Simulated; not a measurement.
# Angle-resolved view of trilayer YCl

How far below the vacuum do the levels of trilayer YCl lie, and where along the normal do they sit?

Method: DFT, r2SCAN, plane-wave PAW, default files, scalar-relativistic.

This is a report of a sequence of runs, with most program output left out.

### 1. Starting point

Symmetry: R-3m, No. 166, trigonal system. The conventional cell has a = 3.752 Å, b = 3.752 Å, c = 27.525 Å, α = 90.00°, β = 90.00°, γ = 120.00°. Nearest to Y lie 3 Cl at 2.75 Å. Cl has 3 Y at 2.75 Å nearest. Farther neighbours and most contacts between anions are not listed.

### 2. The crystal that the slab is cut from

The crystal itself, as given and without relaxation, is the reference for what the surface changes.

The input, input.yaml:

```yaml
crystal:
  lattice:
    - [1.87615, 1.0831957075, 9.175]
    - [-1.87615, 1.0831957075, 9.175]
    - [0.0, -2.1663914151, 9.175]
  atoms:
    - { symbol: "Y", position: [0.78317, 0.78317, 0.78317] }
    - { symbol: "Y", position: [0.21683, 0.21683, 0.21683] }
    - { symbol: Cl, position: [0.6117, 0.6117, 0.6117] }
    - { symbol: Cl, position: [0.3883, 0.3883, 0.3883] }
kpoints:
  mp_grid: { grid: [8, 8, 8] }
scf:
  occupations: { method: fermi_dirac, width: 0.02 }
  n_extra_bands: 12
hamiltonian:
  xc: r2scan
  pseudopotentials: { kind: paw }
output:
  forces: true
  stress: true
  efg: { contact_densities: true }
  dos:
    projected: true
    de: 0.05
    e_range: [-30, 12]
    nscf_kmesh: { grid: [12, 12, 12] }
```

On the command line:

```
dft run input.yaml --threads 4 --pin off --max-ram 12288MiB --backend cpu --events-out ev --progress --plain --runs-dir out
```

Run time: 9.4 s. Hardware: 4 threads of AMD EPYC 9R14 (Zen 4), shared host; peak memory 0.95 GiB.

This step gave:

```yaml
free_energy: -9893.2682 eV
energy_at_zero_smearing: -9893.2570 eV
smearing_term_ts: 0.02244 eV
fermi_energy: 7.550 eV
symmetry_operations: 12
pressure: 1.544 GPa
zero_of_energy: Fermi level
share_of_occupied_states_in_no_projected_shell: 0.0082 of the occupied states in the window
dos_at_the_fermi_level: 15.60 states/eV/cell
```

The DOS has structure finer than the step of the table below, so its rows give means over 1 eV, whole bins alone (the curve runs from -25.4 to 6.58 eV). Peaks (eV: height): total -23.9: 23.6, -23.6: 39.9, -5.0: 20.2, 0.0: 19.4; Cl 3p -6.0: 8.80, -5.4: 10.4, -5.0: 17.8; Y 4d 0.0: 16.6, 2.3: 4.84, 2.6: 7.57, 4.8: 7.35; Y 5s -17.3: 0.609, -5.4: 0.692, 0.0: 0.839, 6.0: 1.10; Y 5p* 0.0: 1.02, 2.6: 0.394, 5.1: 0.784, 6.1: 1.77.

* holds the states left over by the projection beside any projected weight of its own. Table of DOS by E, zero at the Fermi level; means over each step; values in states/eV/cell:

```
E (eV)   total    Cl 3p     Y 4d     Y 5s    Y 5p*    Cl 3s   Y 4p
   -24    11.3   0.0574   0.0668   0.0412        0   0.0589   11.1
   -23   0.679  0.00250  0.00168   1.0e-3        0  0.00111  0.673
   -22       0        0        0        0        0        0      0
   -21       0        0        0        0        0        0      0
   -20       0        0        0        0        0        0      0
   -19       0        0        0        0        0        0      0
   -18   0.234   2.0e-4  0.00536   0.0221  0.00536    0.201      0
   -17    3.77  0.00542    0.207    0.127   0.0788     3.35      0
   -16       0        0        0        0        0        0      0
   -15       0        0        0        0        0        0      0
   -14       0        0        0        0        0        0      0
   -13       0        0        0        0        0        0      0
   -12       0        0        0        0        0        0      0
   -11       0        0        0        0        0        0      0
   -10       0        0        0        0        0        0      0
    -9       0        0        0        0        0        0      0
    -8       0        0        0        0        0        0      0
    -7       0        0        0        0        0        0      0
    -6    3.98     3.41    0.346    0.175   0.0417  0.00995      0
    -5    8.02     7.04    0.663    0.176   0.0814   0.0552      0
    -4  7.1e-4   6.4e-4   6.4e-5        0   4.4e-6        0      0
    -3       0        0        0        0        0        0      0
    -2   0.471   0.0942   0.0662    0.264   0.0349   0.0112      0
    -1    1.41    0.134    0.748    0.422   0.1000  0.00442      0
     0    3.50    0.165     2.94    0.174    0.203   0.0161      0
     1   0.624   0.0173    0.575  0.00989   0.0197  0.00228      0
     2    2.87    0.111     2.63   0.0150    0.103   0.0121      0
     3    3.95    0.255     3.40   0.0869    0.182   0.0345      0
     4    3.73    0.177     2.97    0.228    0.276   0.0753      0
     5    5.31    0.261     3.95    0.448    0.539    0.111      0
     6    2.61   0.0996    0.514    0.697     1.27   0.0262      0
```

Maxima picked by a test of local sharpness, so broad peaks and shoulders can be missing; peaks within 0.45 eV of a curve's cut are left out. Valence peaks, by row:

```
photon energy (eV)  binding energy (eV)  height (% of the maximum within 13 eV)  main shell  its share (%)
              21.2                    6                                   46.66       Cl 3p          85.84
              21.2                    5                                   82.99       Cl 3p          87.13
              21.2                  0.6                                    20.9        Y 4d          93.15
              21.2                 0.05                                     100        Y 4d          96.01
               150                 23.7                                    40.8        Y 4p          97.54
               150                 17.3                                    26.2       Cl 3s          94.81
               150                    6                                   55.56       Cl 3p          94.71
               150                    5                                     100       Cl 3p             95
               150                 0.65                                   9.619        Y 4d          74.66
               150                 0.05                                   42.37        Y 4d             86
              1487                 23.7                                     343        Y 4p          99.32
              1487                 17.3                                   89.89       Cl 3s          93.68
              1487                    6                                      56       Cl 3p          86.44
              1487                    5                                     100       Cl 3p          87.39
              1487                  0.6                                   19.91        Y 4d          79.95
              1487                 0.05                                   87.85        Y 4d          89.34
              9252                 23.7                                    1241        Y 4p          99.35
              9252                 17.3                                   385.8       Cl 3s          95.18
              9252                    6                                   59.07       Cl 3p          69.24
              9252                    5                                     100       Cl 3p          73.84
              9252                  1.6                                    34.9        Y 5s          79.26
              9252                  0.7                                   30.72        Y 5s          59.23
              9252                 0.05                                   81.95        Y 4d          54.35
```

Recipe: projected DOS times atomic cross section and asymmetry factor (unpolarised light, 54.7° from the beam), occupied states only, Fermi edge at 300 K, a Lorentzian width of 0.05 eV growing by 0.05 eV per eV of binding energy, and a resolution of 0.1 eV. Curves are cut 10 eV under the photon energy, above any shell that the free atom's threshold puts out of reach, or at the lower edge of the window: 11.2 eV at 21.2 eV, 25.4 eV at 150 eV, 25.4 eV at 1486.7 eV and 25.4 eV at 9251.7 eV. Matrix elements of the solid and inelastic losses aren't modelled, nor non-dipole terms, which matter above 3 keV.

How the area divides among the shells (%):

```
shell  21.2 eV  150 eV  1486.7 eV  9251.7 eV
 Y 5s      0.1     0.5        0.8        2.3
 Y 4p      0.0    29.4       69.1       76.0
 Y 4d     33.6     7.6        4.5        0.8
Cl 3s      0.0    14.4       13.4       17.7
Cl 3p     66.2    48.1       12.1        3.1
```

At the Fermi level the DOS is 15.60 states/eV a cell, and on the broadened curves Y 4d holds 86 % of the total there.

### 3. Relaxation

System of this step: YCl. The cell holds 12 atoms: 6 Cl and 6 Y. Its edges and angles: a = 3.752 Å, b = 3.752 Å, c = 39.499 Å, α = 90.0°, β = 90.0°, γ = 120.0°. It derives from YCl. How the cell was made: sheets cut from a layered crystal; 3 sheets. Regions: L1, 1 atom (1 Cl); L2, 1 atom (1 Y); L3, 1 atom (1 Y); mid, 2 atoms (2 Y); rest, 7 atoms (5 Cl and 2 Y). Vacuum lies along c.

The cut or typed positions aren't at rest, and spectra shift with geometry, so the relaxation comes first. A dispersion term is on, which sets the spacing of the sheets.

The input, input.yaml:

```yaml
crystal:
  lattice:
    - [3.7523, 0.0, 0.0]
    - [-1.87615, 3.249587123, 0.0]
    - [0.0, 0.0, 39.499085]
  atoms:
    - { symbol: Cl, position: [0.666666667, 0.333333333, 0.810122184] }
    - { symbol: "Y", position: [0.333333333, 0.666666667, 0.76724026] }
    - { symbol: "Y", position: [0.0, 0.0, 0.697327463] }
    - { symbol: Cl, position: [0.666666667, 0.333333333, 0.65444554] }
    - { symbol: Cl, position: [0.0, 0.0, 0.577838322] }
    - { symbol: "Y", position: [0.666666667, 0.333333333, 0.534956398] }
    - { symbol: "Y", position: [0.333333333, 0.666666667, 0.465043602] }
    - { symbol: Cl, position: [0.0, 0.0, 0.422161678] }
    - { symbol: Cl, position: [0.333333333, 0.666666667, 0.34555446] }
    - { symbol: "Y", position: [0.0, 0.0, 0.302672537] }
    - { symbol: "Y", position: [0.666666667, 0.333333333, 0.23275974] }
    - { symbol: Cl, position: [0.333333333, 0.666666667, 0.189877816] }
kpoints:
  mp_grid: { grid: [6, 6, 1] }
scf:
  occupations: { method: fermi_dirac, width: 0.02 }
  n_extra_bands: 11
hamiltonian:
  xc: r2scan
  pseudopotentials: { kind: paw }
  dispersion: d3bj
output:
  forces: true
  write_potential: true
  volumetric_format: []
relax:
  f_tol: 0.03
  max_steps: 45
  cell: { fix: [c, alpha, beta] }
```

Elapsed: 48 s, on 4 threads; peak memory 2.3 GiB.

Relaxation path:

```
step  energy less that of the first step (eV)  largest force component (eV/Å)  pressure (GPa)  volume (Å³)
   1                                   0.0000                          0.2001            0.51       481.63
   2                                   0.4171                          0.9563           -0.83       484.01
   3                                  -0.0495                          0.0659           -0.09       479.16
   4                                  -0.0540                          0.0330           -0.03       476.81
   5                                  -0.0571                          0.0351            0.02       473.65
   6                                  -0.0578                          0.0152            0.02       473.93
  7*                                  -0.0571                          0.0152            0.02       473.93
```

Relaxation steps marked * repeat the geometry before them on a plane-wave basis chosen anew for their cell, so energy and pressure can jump there. Relaxation step 2 was tried and not accepted.

The run keeps the 12 symmetry operations that it works with, so distortions that break them were not tested.

```
cell as run  before  after  change
      a (Å)   3.752  3.722  -0.8 %
      b (Å)   3.752  3.722  -0.8 %
```

The atoms that moved most (Å, along periodic axes as changes of fractional coordinates times the final cell, across vacuum about the mean position):

```
atom     dx     dy      dz  length
 Cl1  0.000  0.000   0.213   0.213
Cl12  0.000  0.000  -0.213   0.213
 Y11  0.000  0.000  -0.162   0.162
  Y2  0.000  0.000   0.162   0.162
  Y3  0.000  0.000   0.080   0.080
 Y10  0.000  0.000  -0.080   0.080
 Cl8  0.000  0.000  -0.079   0.079
 Cl5  0.000  0.000   0.079   0.079
```

This step gave:

- free energy: -29681.1841 eV
- energy at zero smearing: -29681.1535 eV
- smearing term TS: 0.06119 eV
- Fermi energy: 3.924 eV
- pressure: 0.01718 GPa
- work function, upper face: 4.751 eV
- work function, lower face: 4.751 eV

The relaxation ends with a largest force component of 0.015 eV/Å.

### 4. Bands by layer

This is the main run. States are solved along the surface zone's path and weighed by where they lie along the normal, since photoemission sees the top layers.

The input, input.yaml:

```yaml
crystal:
  lattice:
    - [3.7222033171, 0.0, 0.0]
    - [-1.8611016586, 3.2235226307, 0.0]
    - [0.0, 0.0, 39.499085]
  atoms:
    - { symbol: Cl, position: [0.6666666667, 0.3333333333, 0.8155244876] }
    - { symbol: "Y", position: [0.3333333333, 0.6666666667, 0.7713367961] }
    - { symbol: "Y", position: [0.0, 0.0, 0.699363305] }
    - { symbol: Cl, position: [0.6666666667, 0.3333333333, 0.6554350841] }
    - { symbol: Cl, position: [0.0, 0.0, 0.5798460042] }
    - { symbol: "Y", position: [0.6666666667, 0.3333333333, 0.5359540764] }
    - { symbol: "Y", position: [0.3333333333, 0.6666666667, 0.4640459236] }
    - { symbol: Cl, position: [0.0, 0.0, 0.4201539958] }
    - { symbol: Cl, position: [0.3333333333, 0.6666666667, 0.3445649159] }
    - { symbol: "Y", position: [0.0, 0.0, 0.300636695] }
    - { symbol: "Y", position: [0.6666666667, 0.3333333333, 0.2286632039] }
    - { symbol: Cl, position: [0.3333333333, 0.6666666667, 0.1844755124] }
kpoints:
  mp_grid: { grid: [12, 12, 1] }
scf:
  occupations: { method: fermi_dirac, width: 0.02 }
  n_extra_bands: 18
hamiltonian:
  xc: r2scan
  pseudopotentials: { kind: paw }
output:
  forces: true
  write_potential: true
  volumetric_format: []
  efg: { contact_densities: true }
  dos:
    projected: true
    de: 0.05
    e_range: [-30, 12]
    method: { smearing: { sigma: 0.12, scheme: gaussian } }
  eigenstates:
    kpoints:
      - [0.33333333, 0.33333333, 0.0]
      - [0.3125, 0.3125, 0.0]
      - [0.29166667, 0.29166667, 0.0]
      - [0.27083333, 0.27083333, 0.0]
      - [0.25, 0.25, 0.0]
      - [0.22916667, 0.22916667, 0.0]
      # [... 30 more points ...]
      - [0.375, 0.25, 0.0]
      - [0.35416667, 0.29166667, 0.0]
    e_range: [-8.0, 6.0]
    unfold:
      supercell_matrix: [[1, 0, 0], [0, 1, 0], [0, 0, 1]]
      layers:
        axis: 3
        edges: [0.083208, 0.26465, 0.419825, 0.580175, 0.735349, 0.916791]
```

It took 29 s on 4 threads; peak memory 2.7 GiB; 1.9 min of CPU time.

Numbers from this step:

| Item | Value |
| --- | --- |
| free energy | -29679.8297 eV |
| energy at zero smearing | -29679.8038 eV |
| smearing term TS | 0.05183 eV |
| Fermi energy | 3.934 eV |
| share of occupied states in no projected shell | 0.0081 of the occupied states in the window |
| DOS at the Fermi level | 27.31 states/eV/cell |
| work function, upper face | 4.740 eV |
| work function, lower face | 4.740 eV |

A(k,E), total over k along the path and E. Zero: Fermi level.

Ten even steps from '_' (0.1 eV⁻¹) to '@' (19.1 eV⁻¹), each cell a mean:
```
++====--::......::----::::::--====--::::::::::::::::::::--==
..::--++++##########++++++++++**++--::..______________::::..
________________....==**##**++--::::::..__________..::..____
________________..::..________::::____..::::::::::..________
____________..::..________________::..______________________
____....::--::______________________..::::..________________
++++====--::::::::::::::::::::::::::::::--==++++++++++++++**
..::::::__________________________________..::------::::::..
________::::__________________________..::..________________
____________::::::______________..::::..____________________
__________________..::::::::::::..__________________________
____________________________________________________________
____________________________________________________________
____________________________________________________________
____________________....::......____________________________
______....--==++++##@@@@@@@@@@%%**++++++========--::....____
++**##%%%%##++****==::........--****====++++****##%%@@##**++
%%%%**++++++++==--::::::::::::::::==++++--..........::==##%%
::::----::::..........::::::..........::==++++++++++++==::::
____________________________________________________________
____________________________________________________________
____________________________________________________________
```
Columns: k along the path (Å⁻¹) from 0 to 2.66; rows upwards: E (eV) from -7.7 to 3.00.

A(k,E), top over k along the path and E. Zero: Fermi level.

Ten even steps from '0' (0.01 eV⁻¹) to '9' (3.28 eV⁻¹), each cell a mean:
```
554321112332223443222222222235
123456777655555653210000000221
000000001146665222210000012100
000000001210000220012222210000
000000121000000002100000000000
001123200000000000122100000000
554422222222222222223444445555
122200000000000000000123322221
000022000000000000012100000000
000000221000000012210000000000
000000000122222210000000000000
000000000000000000000000000000
000000000000000000000000000000
000000000000000000000000000000
000000000012221100000000000000
000013455799889865555444421000
679997555310000255455566689976
985555655444444455663111111379
111110000000110000002455554311
000000000000000000000000000000
000000000000000000000000000000
000000000000000000000000000000
```
Columns: k along the path (Å⁻¹) from 0 to 2.66; rows upwards: E (eV) from -7.7 to 3.00.

A(k,E), middle over k along the path and E. Zero: Fermi level.

Values in eV⁻¹, 12 rows by 16 columns, each cell a mean:
```
2.2 2.6 2.7 2.8 2.9 2.7 2.4 2.5 2.9 2.0 1.2 1.0 1.0 1.0 1.2 2.0
0.1 0.2 0.3 0.5 1.0 2.4 2.7 2.6 1.9 1.1 1.0 0.8 0.7 0.9 0.7 0.1
0.1 0.2 0.3 1.0 0.9 0.2 0.1 0.1 0.5 1.0 0.7 0.3 0.5 0.2 0.1 0.1
2.8 2.3 1.8 1.1 1.0 1.0 0.9 0.9 1.0 1.0 1.4 1.9 2.2 2.3 2.6 2.8
0.3 0.8 1.0 0.5 0.1 0.1 0.1 0.1 0.1 0.2 0.8 1.0 0.9 0.7 0.4 0.2
0.0 0.0 0.1 0.5 0.9 0.9 0.8 0.9 0.9 0.8 0.3 0.1 0.0 0.0 0.0 0.0
0.0 0.0 0.0 0.0 0.1 0.1 0.2 0.1 0.1 0.1 0.0 0.0 0.0 0.0 0.0 0.0
0.0 0.0 0.1 0.1 0.1 0.1 0.2 0.2 0.1 0.1 0.1 0.1 0.1 0.1 0.0 0.0
1.0 1.1 1.4 1.7 2.1 2.4 2.4 2.4 2.3 1.8 1.7 1.6 1.6 1.5 1.1 1.0
2.3 2.1 1.9 1.8 1.3 0.8 0.7 0.7 0.9 1.6 1.6 1.0 0.9 1.2 1.8 2.2
0.3 0.4 0.3 0.2 0.3 0.5 0.5 0.5 0.4 0.2 0.4 0.9 1.0 1.0 0.6 0.3
0.0 0.0 0.0 0.0 0.0 0.0 0.0 0.0 0.0 0.0 0.0 0.0 0.0 0.0 0.0 0.0
```
Columns: k along the path (Å⁻¹) from 0 to 2.66; rows upwards: E (eV) from -7.7 to 3.00.

(Part 1 of 3 ends here.)

[Logs are printed without paths, hosts, clocks, repeated set-up lines and the standing remarks that a program may print on its own settings, such as how far it seeks lower states.]

[Hosts, paths, dates, database ids (printed as entryN), source tags and the programs' standing remarks are cut or masked in the printed files.]

[Maps of the electrostatic potential energy from the program leave out the sawtooth potential of an applied field or a dipole correction, so their vacuum need not be flat; work functions include it.]
